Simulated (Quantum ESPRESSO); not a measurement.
**BN (F-43m): doping and the zone-centre mode**

Aim: the shift of the optical phonon of BN (F-43m) with carrier density.

Program: Quantum ESPRESSO 7.5. Level of theory: DFT LDA, scalar-relativistic, plane waves, PseudoDojo norm-conserving pseudopotentials. Results are calculated unless marked as measured.

## (1) The starting structure

It takes space group F-43m (No. 216, cubic). The conventional cell has a = 3.581 Å, b = 3.581 Å, c = 3.581 Å, α = 90.00°, β = 90.00°, γ = 90.00°. Nearest to B lie 4 N at 1.55 Å. N has 4 B at 1.55 Å nearest. Farther neighbours and most contacts between anions are not listed.

As a file:

```
CELL_PARAMETERS angstrom
-1.79068 0.00000 1.79068
0.00000 1.79068 1.79068
-1.79068 1.79068 0.00000
ATOMIC_POSITIONS crystal
B 0.00000 0.00000 0.00000
N 0.75000 0.75000 0.75000
```

## (2) Charged cells

Carriers are added with tot_charge, against a uniform background, at the lattice of the undoped crystal. Gaussian smearing of 0.008 Ry and the mesh 20×20×20 serve all runs. The response is static (adiabatic), with no LO-TO term.

The program printed:

```text
[banners, grids, parts of the stress and lines that vanish by symmetry left out]
Program PHONON v.7.5
     Reading xml data from directory:

[...]
Exchange-correlation= PW
                           (   1   4   0   0   0   0   0)
[...]
kinetic-energy cut-off    =      92.0000  Ry
     charge density cut-off    =     368.0000  Ry
     convergence threshold     =      1.0E-18
[...]
Exchange-correlation= PW
                           (   1   4   0   0   0   0   0)
[...]
q = (   0.0000000   0.0000000   0.0000000 )
     25 Sym.Ops. (with q -> -q+G )
     G cutoff =  213.4776  (   9257 G-vectors)     FFT grid: ( 30, 30, 30)
     number of k points=   256  Gaussian smearing, width (Ry)=  0.0080
[...]
Mode symmetry, T_d (-43m)  point group:
[...]
Representation #   1 modes #   1   2   3
[...]
End of self-consistent calculation
     Convergence has been achieved
     Representation #   2 modes #   4   5   6
[...]
End of self-consistent calculation
     Convergence has been achieved
[...]
q = (    0.000000000   0.000000000   0.000000000 )
[...]
freq (    1) =      -0.034599 [THz] =      -1.154107 [cm-1]
     freq (    2) =      -0.034599 [THz] =      -1.154107 [cm-1]
     freq (    3) =      -0.034599 [THz] =      -1.154107 [cm-1]
     freq (    4) =      26.513966 [THz] =     884.410711 [cm-1]
     freq (    5) =      26.513966 [THz] =     884.410711 [cm-1]
     freq (    6) =      26.513966 [THz] =     884.410711 [cm-1]
[...]
Mode symmetry, T_d (-43m)  point group:
     freq (   1-   3) =         -1.2  [cm-1]   --> T_2  G_15 P_4   I+R
     freq (   4-   6) =        884.4  [cm-1]   --> T_2  G_15 P_4   I+R

   JOB DONE.
```

```
electrons added a cell  density (10²¹ cm⁻³; holes negative)  ω (cm⁻¹)  shift (cm⁻¹)
                 -0.06                                -5.22     884.4        -184.2
                 -0.04                                -3.48     918.2        -150.5
                 -0.02                                -1.74     934.3        -134.4
                 -0.01                                -0.87     983.1         -85.6
                     0                                 0.00    1068.6          +0.0
                  0.01                                 0.87    1065.0          -3.6
                  0.02                                 1.74    1061.3          -7.3
                  0.04                                 3.48    1053.6         -15.1
                  0.06                                 5.22    1045.9         -22.7
```

## (3) Slopes

One electron in a cell of 11.48 Å³ is 87.1 × 10²¹ cm⁻³. Straight lines through the points give -4.4 cm⁻¹ for each 10²¹ electrons a cm³ and -30.7 cm⁻¹ for each 10²¹ holes a cm³.

## (4) Summary of results

| Quantity | Value |
| --- | --- |
| shift for 10²¹ electrons a cm³ | -4.4 cm⁻¹ |
| shift for 10²¹ holes a cm³ | -31 cm⁻¹ |

At the highest densities run, electrons move the mode of BN (F-43m) by -22.7 cm⁻¹ and holes by -184.2 cm⁻¹. The points scatter by up to 23.1 cm⁻¹ about smooth curves, so the mesh is too coarse for these densities and the slopes are no property of the crystal. Small Fermi pockets are hard to sample, so the values hang on mesh and smearing, most of all at low density. The static response lets carriers repopulate as the atoms move, which real carriers can't follow at optical frequencies; measured shifts can be smaller, and dopant atoms and the change of lattice constant are left out.

Wall times in the study that this comes from, which may hold more runs than are used here (LDA, BN, 2 atoms, k-mesh 20×20×20, cutoff 92 Ry), all on 8 MPI ranks of Arm Neoverse V1, shared host:

| program | run | runs | wall time |
| --- | --- | --- | --- |
| Quantum ESPRESSO's pw.x | SCF | 9 | 5.6 to 5.9 s each |
| Quantum ESPRESSO's ph.x | phonons by linear response | 9 | 45 to 50 s each |

Each time is that of one step. Some steps read the files of earlier runs, which need not all be listed here.

[Host names and launcher messages were left out of these logs when they were recorded.]

[Logs are printed without paths, hosts, clocks, repeated set-up lines and the standing remarks that a program may print on its own settings, such as how far it seeks lower states.]

[Hosts, paths, dates, database ids (printed as entryN), source tags and the programs' standing remarks are cut or masked in the printed files.]
